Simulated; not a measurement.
## Bands by layer and vacuum level of monolayer InSe, strain -1 %

Aim: the bands that angle-resolved photoemission would see on monolayer InSe, strain -1 %, and the vacuum level. Spin–orbit coupling is left out of the bands unless a step names it.

Method: DFT, PBEsol, plane-wave PAW, scalar-relativistic; PAW set soft_1.

### Step 1. Set-up

The cell holds 4 atoms: 2 Se and 2 In. Cell: a = 3.960 Å, b = 3.960 Å, c = 20.358 Å, α = 90.0°, β = 90.0°, γ = 120.0°. It derives from InSe. How the cell was made: sheets cut from a layered crystal; 1 sheet; biaxial strain (%): -1. Regions: L1, 1 atom (1 Se); L2, 1 atom (1 In); L3, 1 atom (1 In); rest, 1 atom (1 Se). Vacuum lies along c.

### Step 2. Relaxing the atoms

Levels and vacuum steps follow bond lengths, so the atoms are relaxed first. A dispersion term is on.

Contents of input.yaml:

```yaml
crystal:
  lattice:
    - [3.96, 0.0, 0.0]
    - [-1.98, 3.4294605988, 0.0]
    - [0.0, 0.0, 20.357712]
  atoms:
    - { symbol: Se, position: [0.333333333, 0.666666667, 0.631589247] }
    - { symbol: In, position: [0.666666667, 0.333333333, 0.569360054] }
    - { symbol: In, position: [0.666666667, 0.333333333, 0.43080578] }
    - { symbol: Se, position: [0.333333333, 0.666666667, 0.368410753] }
kpoints:
  mp_grid: { grid: [6, 6, 1] }
scf:
  occupations: { method: fermi_dirac, width: 0.02 }
  n_extra_bands: 8
hamiltonian:
  xc: pbesol
  pseudopotentials: { kind: paw, paw: { folder: soft_1 }, xc_functional: pbe }
  dispersion: d3bj
output:
  forces: true
  write_potential: true
  volumetric_format: []
relax:
  f_tol: 0.03
  max_steps: 45
```

Started as:

```console
$ dft run input.yaml --threads 4 --pin off --max-ram 11264MiB --backend cpu --events-out ev --progress --plain --runs-dir out
```

Numbers of over 12 decimals in the logs are rounded to 6 here.

The log of the run:

```text
scf.n_extra_bands = 8 over 29 filled bands (N_el = 58.0): the run solves 37 bands
Engine: dft, x86_64-unknown-linux-gnu
Pseudopotentials: kind: paw
Pseudopotential: Se, paw, valence charge 16, recommended cutoff 420 eV (normal), soft_1/Se.paw
Pseudopotential: In, paw, valence charge 13, recommended cutoff 420 eV (normal), soft_1/In.paw
Functional definition: PBEsol
  exchange = pbesol_x
  correlation = pbesol_c
Crystal: 4 atoms, lattice volume = 276.471 Å³
Basis set: ecut = 420 eV, 5505 PW (Γ), exchange–correlation on 54×54×288 points (8 copies of the dense FFT grid, shifted against one another)
Bands: 37, of which v1, the nominal top of the filled ones, is band 29 counted from 1 (28 counted from 0)
Symmetry: 6 space group operations
Space group: P3m1 (ITA 156), of the structure as read, at distance tolerance 6.5e-5 Å
k-points: 7 of 36 (time reversal used)
Non-local potential: Se, projectors of the file, l = 0: 2, l = 1: 2, l = 2: 3, l = 3: 1
Non-local potential: In, projectors of the file, l = 0: 2, l = 1: 2, l = 2: 2, l = 3: 1
PAW form: soft (Blöchl's): semilocal exchange-correlation on the pseudo side does not see the compensation charge
PAW frozen core: Se, regenerated for the run's functional, and the local potential with it (the file was generated under x = pbe(κ = 0.804, μ = 0.219515), c = pbe(β = 0.066725))
PAW frozen core: In, regenerated for the run's functional, and the local potential with it (the file was generated under x = pbe(κ = 0.804, μ = 0.219515), c = pbe(β = 0.066725))
PAW one-centre angular grid: Se, 590 points (default); XC on 64 Gauss nodes
PAW one-centre angular grid: In, 590 points (default); XC on 64 Gauss nodes
Initial density: superposition of atomic densities (neutral atoms: chi_scale 0, normalization atom)
Initial wavefunctions: pseudopotential atomic-orbital guess
Functional: x = pbesol(κ = 0.804, μ = 0.123457), c = pbesol(β = 0.046)
iter 1 solved again at ethr=2.92e-3 eV; its pass at ethr=3.10e-3 eV (dr2=1.69e0 eV) is discarded
SCF iter   1: F=—  HF=-21902.525695 eV  |F-HF|=—  |Δ(HF+E_count)|=         —  Δρ=1.88e-2  dr2=1.70e0  ethr=2.92e-3  ⟨swp⟩=1.0  Hψ=1560  notcnv=0
preconditioner: auto → Resta (q_TF=auto, 2.103 Å⁻¹)  ε∞=1.9  [insulator: Δε(μ)=1.786 eV  Ē_g=14.316 eV  σ=0.020 eV  W_gap=1.00  n_scr=54 (ndim 8)  ℏωp=13.8 eV  f_vac=0.572  D(μ)=0.00/eV (n_scr^D=0)  ε∞_Penn≈1.9  vacuum switching on, ρ_ref=1.5e-2 e/Å³]
SCF iter   2: F=—  HF=-21902.116360 eV  |F-HF|=—  |Δ(HF+E_count)|=   4.09e-1  Δρ=9.17e-3  dr2=3.73e-1  ethr=2.92e-3  ⟨swp⟩=3.7  Hψ=462  notcnv=0
SCF iter   3: F=—  HF=-21902.071983 eV  |F-HF|=—  |Δ(HF+E_count)|=   4.44e-2  Δρ=4.87e-3  dr2=1.02e-1  ethr=6.44e-4  ⟨swp⟩=3.9  Hψ=545  notcnv=0  defer=18
SCF iter   4: F=—  HF=-21902.058487 eV  |F-HF|=—  |Δ(HF+E_count)|=   1.35e-2  Δρ=1.39e-3  dr2=4.49e-3  ethr=1.76e-4  ⟨swp⟩=3.0  Hψ=332  notcnv=0  defer=18
SCF iter   5: F=—  HF=-21902.059077 eV  |F-HF|=—  |Δ(HF+E_count)|=   5.90e-4  Δρ=2.95e-4  dr2=7.41e-4  ethr=7.75e-6  ⟨swp⟩=2.0  Hψ=346  notcnv=0  defer=18
SCF iter   6: F=—  HF=-21902.059154 eV  |F-HF|=—  |Δ(HF+E_count)|=   7.67e-5  Δρ=1.98e-4  dr2=6.83e-4  ethr=1.28e-6  ⟨swp⟩=2.3  Hψ=362  notcnv=0  defer=18
SCF iter   7: F=—  HF=-21902.059097 eV  |F-HF|=—  |Δ(HF+E_count)|=   5.72e-5  Δρ=8.90e-5  dr2=6.79e-5  ethr=1.18e-6  ⟨swp⟩=1.1  Hψ=244  notcnv=0  defer=18
SCF iter   8: F=-21902.059101 eV  HF=-21902.059103 eV  |F-HF|=1.91e-6  |Δ(HF+E_count)|=   5.91e-6  Δρ=2.76e-5  dr2=4.61e-6  ethr=3.88e-8  ⟨swp⟩=11.0  Hψ=2341  notcnv=0
SCF 1 converged in 8 iterations: F = -21902.059101 eV  dr2 = 4.61e-6
  greatest PAW one-centre occupation: 1.000 electrons in one spin orbital (limit 2), on the Se atom at site 3 (counted from 0), in its partial waves of l = 2
relax step   1: F+E_penalty+E_count = -21902.05910101 eV  Δ(F+E_penalty+E_count) = +0.000e0 eV  max|allowed force component| = 5.128e-1 eV/Å  Δτ_max = 0.0000 Å  (8 SCF iters, dr2 threshold 2.25e-5 eV, accepted)
Initial density: handed on by an earlier stage of this run
Initial wavefunctions: those handed on with the density
iter 1 solved again at ethr=4.65e-5 eV; its pass at ethr=3.10e-3 eV (dr2=2.70e-2 eV) is discarded
SCF iter   1: F=—  HF=-21901.931972 eV  |F-HF|=—  |Δ(HF+E_count)|=         —  Δρ=4.59e-3  dr2=2.71e-2  ethr=4.65e-5  ⟨swp⟩=2.1  Hψ=1200  notcnv=0  defer=19
preconditioner: auto → Resta (q_TF=auto, 2.103 Å⁻¹)  ε∞=1.9  [insulator: Δε(μ)=1.963 eV  Ē_g=14.638 eV  σ=0.020 eV  W_gap=1.00  n_scr=54 (ndim 8)  ℏωp=13.8 eV  f_vac=0.593  D(μ)=0.00/eV (n_scr^D=0)  ε∞_Penn≈1.9  vacuum switching on, ρ_ref=1.6e-2 e/Å³]
SCF iter   2: F=—  HF=-21901.928104 eV  |F-HF|=—  |Δ(HF+E_count)|=   3.87e-3  Δρ=2.12e-3  dr2=6.75e-3  ethr=4.65e-5  ⟨swp⟩=2.0  Hψ=410  notcnv=0  defer=19
SCF iter   3: F=—  HF=-21901.928628 eV  |F-HF|=—  |Δ(HF+E_count)|=   5.23e-4  Δρ=7.03e-4  dr2=5.50e-3  ethr=1.16e-5  ⟨swp⟩=3.0  Hψ=382  notcnv=0  defer=19
SCF iter   4: F=—  HF=-21901.927850 eV  |F-HF|=—  |Δ(HF+E_count)|=   7.78e-4  Δρ=1.88e-4  dr2=3.51e-4  ethr=9.48e-6  ⟨swp⟩=2.0  Hψ=315  notcnv=0  defer=19
SCF iter   5: F=—  HF=-21901.927839 eV  |F-HF|=—  |Δ(HF+E_count)|=   1.03e-5  Δρ=1.00e-4  dr2=1.25e-4  ethr=6.05e-7  ⟨swp⟩=2.1  Hψ=299  notcnv=0  defer=19
SCF iter   6: F=-21901.927826 eV  HF=-21901.927824 eV  |F-HF|=1.18e-6  |Δ(HF+E_count)|=   1.50e-5  Δρ=4.72e-5  dr2=4.71e-6  ethr=2.83e-8  ⟨swp⟩=10.3  Hψ=2152  notcnv=0
SCF 2 converged in 6 iterations: F = -21901.927826 eV  dr2 = 4.71e-6
relax step   2: F+E_penalty+E_count = -21901.92782555 eV  Δ(F+E_penalty+E_count) = +1.313e-1 eV  max|allowed force component| = 1.769e0 eV/Å  Δτ_max = 0.1360 Å  (6 SCF iters, dr2 threshold 1.64e-5 eV, rejected (line search))
SCF iter   1: F=—  HF=-21902.071463 eV  |F-HF|=—  |Δ(HF+E_count)|=         —  Δρ=2.89e-3  dr2=1.12e-2  ethr=1.67e-4  ⟨swp⟩=5.9  Hψ=864  notcnv=0  defer=17
preconditioner: auto → Resta (q_TF=auto, 2.103 Å⁻¹)  ε∞=1.9  [insulator: Δε(μ)=1.835 eV  Ē_g=14.612 eV  σ=0.020 eV  W_gap=1.00  n_scr=54 (ndim 8)  ℏωp=13.8 eV  f_vac=0.585  D(μ)=0.00/eV (n_scr^D=0)  ε∞_Penn≈1.9  vacuum switching on, ρ_ref=1.5e-2 e/Å³]
SCF iter   2: F=—  HF=-21902.069220 eV  |F-HF|=—  |Δ(HF+E_count)|=   2.24e-3  Δρ=1.24e-3  dr2=2.47e-3  ethr=1.93e-5  ⟨swp⟩=2.0  Hψ=482  notcnv=0  defer=18
SCF iter   3: F=—  HF=-21902.069156 eV  |F-HF|=—  |Δ(HF+E_count)|=   6.40e-5  Δρ=5.14e-4  dr2=1.27e-3  ethr=4.26e-6  ⟨swp⟩=2.4  Hψ=376  notcnv=0  defer=18
SCF iter   4: F=—  HF=-21902.069018 eV  |F-HF|=—  |Δ(HF+E_count)|=   1.38e-4  Δρ=1.13e-4  dr2=1.05e-4  ethr=2.19e-6  ⟨swp⟩=2.0  Hψ=300  notcnv=0  defer=18
SCF iter   5: F=—  HF=-21902.069025 eV  |F-HF|=—  |Δ(HF+E_count)|=   6.51e-6  Δρ=6.23e-5  dr2=7.24e-5  ethr=1.81e-7  ⟨swp⟩=2.3  Hψ=322  notcnv=0  defer=18
SCF iter   6: F=—  HF=-21902.069049 eV  |F-HF|=—  |Δ(HF+E_count)|=   2.47e-5  Δρ=2.94e-5  dr2=1.95e-6  ethr=1.25e-7  ⟨swp⟩=1.6  Hψ=247  notcnv=0  defer=18
SCF iter   7: F=-21902.069050 eV  HF=-21902.069050 eV  |F-HF|=3.22e-8  |Δ(HF+E_count)|=   7.74e-7  Δρ=5.47e-6  dr2=8.54e-8  ethr=1.72e-10  ⟨swp⟩=8.1  Hψ=1878  notcnv=0
SCF 3 converged in 7 iterations: F = -21902.069050 eV  dr2 = 8.54e-8
  greatest PAW one-centre occupation: 1.000 electrons in one spin orbital (limit 2), on the Se atom at site 0 (counted from 0), in its partial waves of l = 2
relax step   3: F+E_penalty+E_count = -21902.06905005 eV  Δ(F+E_penalty+E_count) = -9.949e-3 eV  max|allowed force component| = 2.756e-1 eV/Å  Δτ_max = 0.0567 Å  (7 SCF iters, accepted)
SCF iter   1: F=—  HF=-21902.075007 eV  |F-HF|=—  |Δ(HF+E_count)|=         —  Δρ=7.79e-4  dr2=9.23e-4  ethr=1.69e-5  ⟨swp⟩=4.9  Hψ=669  notcnv=0  defer=18
preconditioner: auto → Resta (q_TF=auto, 2.103 Å⁻¹)  ε∞=1.9  [insulator: Δε(μ)=1.801 eV  Ē_g=14.576 eV  σ=0.020 eV  W_gap=1.00  n_scr=54 (ndim 8)  ℏωp=13.8 eV  f_vac=0.584  D(μ)=0.00/eV (n_scr^D=0)  ε∞_Penn≈1.9  vacuum switching on, ρ_ref=1.5e-2 e/Å³]
SCF iter   2: F=—  HF=-21902.074931 eV  |F-HF|=—  |Δ(HF+E_count)|=   7.53e-5  Δρ=3.45e-4  dr2=2.23e-4  ethr=1.59e-6  ⟨swp⟩=2.0  Hψ=439  notcnv=0  defer=18
SCF iter   3: F=—  HF=-21902.074926 eV  |F-HF|=—  |Δ(HF+E_count)|=   5.88e-6  Δρ=1.74e-4  dr2=8.52e-5  ethr=3.84e-7  ⟨swp⟩=2.0  Hψ=272  notcnv=0  defer=18
SCF iter   4: F=-21902.074921 eV  HF=-21902.074922 eV  |F-HF|=8.09e-7  |Δ(HF+E_count)|=   3.35e-6  Δρ=2.73e-5  dr2=2.54e-6  ethr=8.19e-9  ⟨swp⟩=9.9  Hψ=2144  notcnv=0
SCF 4 converged in 4 iterations: F = -21902.074921 eV  dr2 = 2.54e-6
relax step   4: F+E_penalty+E_count = -21902.07492135 eV  Δ(F+E_penalty+E_count) = -5.871e-3 eV  max|allowed force component| = 2.485e-2 eV/Å  Δτ_max = 0.0203 Å  (4 SCF iters, dr2 threshold 4.75e-6 eV, accepted)
iter 1 solved again at ethr=4.38e-9 eV; its pass at ethr=3.10e-3 eV (dr2=2.54e-6 eV) is discarded
SCF iter   1: F=—  HF=-21902.074929 eV  |F-HF|=—  |Δ(HF+E_count)|=         —  Δρ=2.73e-5  dr2=2.54e-6  ethr=4.38e-9  ⟨swp⟩=1.0  Hψ=686  notcnv=0  defer=18
preconditioner: auto → Resta (q_TF=auto, 2.103 Å⁻¹)  ε∞=1.9  [insulator: Δε(μ)=1.800 eV  Ē_g=14.574 eV  σ=0.020 eV  W_gap=1.00  n_scr=54 (ndim 8)  ℏωp=13.8 eV  f_vac=0.584  D(μ)=0.00/eV (n_scr^D=0)  ε∞_Penn≈1.9  vacuum switching on, ρ_ref=1.5e-2 e/Å³]
SCF iter   2: F=—  HF=-21902.074922 eV  |F-HF|=—  |Δ(HF+E_count)|=   6.76e-6  Δρ=1.69e-5  dr2=9.63e-7  ethr=4.38e-9  ⟨swp⟩=3.0  Hψ=451  notcnv=0  defer=18
SCF iter   3: F=—  HF=-21902.074922 eV  |F-HF|=—  |Δ(HF+E_count)|=   1.17e-7  Δρ=8.64e-6  dr2=3.17e-7  ethr=1.66e-9  ⟨swp⟩=2.0  Hψ=273  notcnv=0  defer=18
SCF iter   4: F=-21902.074923 eV  HF=-21902.074923 eV  |F-HF|=4.94e-8  |Δ(HF+E_count)|=   8.35e-8  Δρ=1.66e-6  dr2=5.86e-8  ethr=1.72e-10  ⟨swp⟩=7.6  Hψ=1670  notcnv=0
SCF 5 converged in 4 iterations: F = -21902.074923 eV  dr2 = 5.86e-8
relax step   5: F+E_penalty+E_count = -21902.07492251 eV  Δ(F+E_penalty+E_count) = -1.155e-6 eV  max|allowed force component| = 2.492e-2 eV/Å  Δτ_max = 0.0000 Å  (4 SCF iters, accepted)
NSCF: frozen V_eff on 7 k-points
the band table was solved once a step of the walk had ended and its energy, with any forces and stress, was formed, with the checks that follow a solve (1459 applications of the Hamiltonian). They found nothing against the state; the energy, forces and stress were not computed again (output.eigenvalues in the input reference)
WARN: The output density's exchange-correlation potential varies sharply where the density is thin. Do not read a vacuum level from v_tot or v_xc, or from such a field of the output density. On a cell that repeats whose density bears no net charge and no dipole along the vacuum's axis use v_es (v_loc + v_h of the components); under efield.dipole_correction with no amplitude use v_es + v_field, which holds any externa [...]
SCF converged after 4 iterations
Free energy (F): -21902.074923 eV
Harris-Foulkes:  -21902.074923 eV  (|F-HF|=4.94e-8)
Internal energy: -21902.074923 eV  (E = F + TS)
E sigma→0 (E₀):  -21902.074923 eV
Fermi energy:    0.039743 eV
--- Per-component energies (eV) ---
  E_band       = -1337.449699
  E_kinetic    = 659.659531
  E_local      = -37435.450233  (includes V_loc(G=0)·N_el)
  E_nonlocal   = -48.337460
  E_hartree    = 18389.900720
  E_xc         = -452.031080
  E_vxc        = -359.220239  (∫ρ·V_xc dr)
  E_paw        = -12449.085769  (= ΣΔE_a)
  E_vpaw       = -933.900246  (= ΣTr[D̂ρ^β])
  E_aug_tail   = -0.000462  (compensation charges beyond the density's cutoff)
  E_ewald      = 9431.614442
  E_disp       = -0.833320  (pairwise vdW)
  E_core_change = 2.488711  (= ΣΔE_core)
  E_smearing   = -0.000000  (= −TS)
  E_closure    = 0.000000  (closes the sum)
  Σ components = -21902.074923   (vs F -21902.074923, Δ=0.00e0)
--- Forces (eV/Å), atoms counted from 1 ---
  atom   1  Se     0.00000000    -0.00000000     0.00062056
  atom   2  In     0.00000000     0.00000000     0.02480477
  atom   3  In     0.00000000     0.00000000    -0.02491214
  atom   4  Se     0.00000000    -0.00000000    -0.00047384
  max |Σ_I F_I| component: 3.94e-5 eV/Å
--- Band table (eV; the first three rows and the last of 7) ---
  k-point 0: bands = [... 25 lower, -1.2267, -1.1470, -1.1470, -0.9581, 0.9220, 2.0898, 4.3527, 4.3527, ... 4 higher]
  k-point 1: bands = [... 25 lower, -2.2788, -1.5592, -1.4412, -0.8785, 1.8854, 2.7277, 3.7053, 4.5349, ... 4 higher]
  k-point 2: bands = [... 25 lower, -2.6251, -2.1121, -1.9384, -1.2097, 1.6311, 1.9438, 3.6890, 4.0228, ... 4 higher]
  k-point 6: bands = [... 25 lower, -3.7129, -2.6520, -2.1557, -1.9761, 1.6251, 2.4406, 3.1929, 4.1587, ... 4 higher]
--- Relaxed structure (5 steps of the walk, 4 accepted, 0 SCFs on fresh bases) ---
  F+E_penalty+E_count = -21902.07492251 eV   max|allowed force component| = 2.492e-2 eV/Å
  atoms:
    - { symbol: Se, position: [0.333333, 0.666667, 0.631184] }
    - { symbol: In, position: [0.666667, 0.333333, 0.567569] }
    - { symbol: In, position: [0.666667, 0.333333, 0.432514] }
    - { symbol: Se, position: [0.333333, 0.666667, 0.368899] }
```

The job ended after 5 s (4 threads of Intel Xeon Platinum 8488C (Sapphire Rapids), shared host; peak memory 0.71 GiB; 18 s of CPU time).

Relaxation path:

```csv
step,energy less that of the first step (eV),largest force component (eV/Å)
1,0.0000,0.5128
2,0.1313,1.7687
3,-0.0099,0.2756
4,-0.0158,0.0249
5,-0.0158,0.0249
```

Relaxation step 2 was tried and not accepted.

The run keeps the 6 symmetry operations that it works with, so distortions that break them were not tested.

The atoms that moved most (Å):

```csv
atom,dx,dy,dz,length
In2,0.000,0.000,-0.036,0.036
In3,0.000,0.000,0.035,0.035
Se4,0.000,0.000,0.010,0.010
Se1,0.000,0.000,-0.008,0.008
```

The relaxed structure:

```cif
data_structure
_symmetry_space_group_name_H-M 'P 1'
_symmetry_Int_Tables_number 1
_cell_length_a 3.9600
_cell_length_b 3.9600
_cell_length_c 20.3577
_cell_angle_alpha 90.000
_cell_angle_beta 90.000
_cell_angle_gamma 120.000
_cell_volume 276.47
loop_
_atom_site_label
_atom_site_type_symbol
_atom_site_fract_x
_atom_site_fract_y
_atom_site_fract_z
_atom_site_occupancy
Se1 Se 0.33333 0.66667 0.63118 1
In2 In 0.66667 0.33333 0.56757 1
In3 In 0.66667 0.33333 0.43251 1
Se4 Se 0.33333 0.66667 0.36890 1
```

Numbers from this step:

```yaml
free_energy: -21902.0749 eV
fermi_energy: 0.03974 eV
symmetry_operations: 6
gap_on_the_k_mesh: 1.800 eV
ionisation_potential_upper_face: 6.042 eV
upper_vacuum_level_less_the_lowest_empty_level_kohn_sham_affinity: 4.241 eV
ionisation_potential_lower_face: 6.042 eV
```

The relaxation ends 4.0 meV an atom lower, with a largest force component of 0.025 eV/Å.

### Step 3. Layer-resolved bands, DOS and potential

The main run: bands along the zone's path, the projected DOS and the planar potential.

Contents of input.yaml:

```yaml
crystal:
  lattice:
    - [3.9599999999, 0.0, 0.0]
    - [-1.9799999999, 3.4294605989, 0.0]
    - [0.0, 0.0, 20.357712]
  atoms:
    - { symbol: Se, position: [0.3333333333, 0.6666666667, 0.6311838042] }
    - { symbol: In, position: [0.6666666667, 0.3333333333, 0.5675691489] }
    - { symbol: In, position: [0.6666666667, 0.3333333333, 0.4325135795] }
    - { symbol: Se, position: [0.3333333333, 0.6666666667, 0.3688993014] }
kpoints:
  mp_grid: { grid: [12, 12, 1] }
scf:
  occupations: { method: fermi_dirac, width: 0.02 }
  n_extra_bands: 8
hamiltonian:
  xc: pbesol
  pseudopotentials: { kind: paw, paw: { folder: soft_1 }, xc_functional: pbe }
output:
  forces: true
  write_potential: true
  volumetric_format: []
  dos:
    projected: true
    de: 0.05
    e_range: [-30, 12]
    method: { smearing: { sigma: 0.12, scheme: gaussian } }
  eigenstates:
    kpoints:
      - [0.33333333, 0.33333333, 0.0]
      - [0.31666667, 0.31666667, 0.0]
      - [0.3, 0.3, 0.0]
      - [0.28333333, 0.28333333, 0.0]
      - [0.26666667, 0.26666667, 0.0]
      - [0.25, 0.25, 0.0]
      # [... 40 more points ...]
      - [0.36666667, 0.26666667, 0.0]
      - [0.35, 0.3, 0.0]
    e_range: [-8.0, 6.0]
    unfold:
      supercell_matrix: [[1, 0, 0], [0, 1, 0], [0, 0, 1]]
      layers:
        axis: 3
        edges: [0.172414, 0.435868, 0.435968, 0.563953, 0.564053, 0.827669]
```

The log of the run:

```text
Warning: the atoms were moved onto the symmetric positions of the space group found under crystal.symmetry.tolerance 1.0e-5 (fractional; no operation is sought that the atoms, as they stand in a round, miss by more than twice it, and no atom is moved by as much as it), and the run uses the moved positions. Before a round's move an operation carried an atom to 3.84e-6 Å from where it should land, the largest such dist [...]
[...]
Crystal: 4 atoms, lattice volume = 276.471 Å³
Basis set: ecut = 420 eV, 5505 PW (Γ), exchange–correlation on 54×54×288 points (8 copies of the dense FFT grid, shifted against one another)
Bands: 37, of which v1, the nominal top of the filled ones, is band 29 counted from 1 (28 counted from 0)
Symmetry: 12 space group operations
[...]
k-points: 19 of 144 (time reversal used)
[...]
SCF iter   8: F=-21901.249637 eV  HF=-21901.249637 eV  |F-HF|=2.55e-8  |Δ(HF+E_count)|=   6.89e-8  Δρ=4.07e-6  dr2=3.84e-8  ethr=1.72e-10  ⟨swp⟩=17.6  Hψ=6944  notcnv=0
SCF 1 converged in 8 iterations: F = -21901.249637 eV  dr2 = 3.84e-8
[...]
NSCF: frozen V_eff on 48 k-points
[...]
SCF converged after 8 iterations
Free energy (F): -21901.249637 eV
[...]
Internal energy: -21901.249637 eV  (E = F + TS)
E sigma→0 (E₀):  -21901.249637 eV
Fermi energy:    0.048568 eV
[...]
--- Forces (eV/Å), atoms counted from 1 ---
  atom   1  Se     0.00000000     0.00000000     0.06141357
  atom   2  In     0.00000000    -0.00000000     0.05935874
  atom   3  In    -0.00000000    -0.00000000    -0.05935874
  atom   4  Se    -0.00000000     0.00000000    -0.06141357
  max |Σ_I F_I| component: 3.24e-17 eV/Å
--- Band table (eV; the first three rows and the last of 19) ---
  k-point 0: bands = [... 25 lower, -1.2313, -1.1518, -1.1518, -0.9609, 0.9195, 2.0875, 4.3509, 4.3509, ... 4 higher]
  k-point 1: bands = [... 25 lower, -1.5883, -1.3254, -1.2345, -0.9104, 1.3120, 2.5006, 3.9102, 4.4241, ... 4 higher]
  k-point 2: bands = [... 25 lower, -2.2826, -1.5636, -1.4458, -0.8814, 1.8825, 2.7256, 3.7027, 4.5328, ... 4 higher]
  k-point 18: bands = [... 25 lower, -3.7167, -2.6549, -2.1590, -1.9786, 1.6227, 2.4379, 3.1910, 4.1563, ... 4 higher]
```

It took 9.7 s on 4 threads; peak memory 0.88 GiB; 37 s of CPU time.

This step gave:

```
free energy                                                         : -21901.2496 eV
Fermi energy                                                        : 0.04857 eV
symmetry operations                                                 : 12
gap on the k-mesh                                                   : 1.801 eV
zero of energy                                                      : valence-band maximum
share of occupied states in no projected shell                      : 0.0031 of the occupied states in the window
ionisation potential, upper face                                    : 6.045 eV
upper vacuum level less the lowest empty level (Kohn–Sham affinity) : 4.245 eV
ionisation potential, lower face                                    : 6.045 eV
```

(Continued in part 2 of 2.)

[Logs are printed without paths, hosts, clocks, repeated set-up lines and the standing remarks that a program may print on its own settings, such as how far it seeks lower states.]

[Hosts, paths, dates, database ids (printed as entryN), source tags and the programs' standing remarks are cut or masked in the printed files.]

[Maps of the electrostatic potential energy from the program leave out the sawtooth potential of an applied field or a dipole correction, so their vacuum need not be flat; work functions include it.]
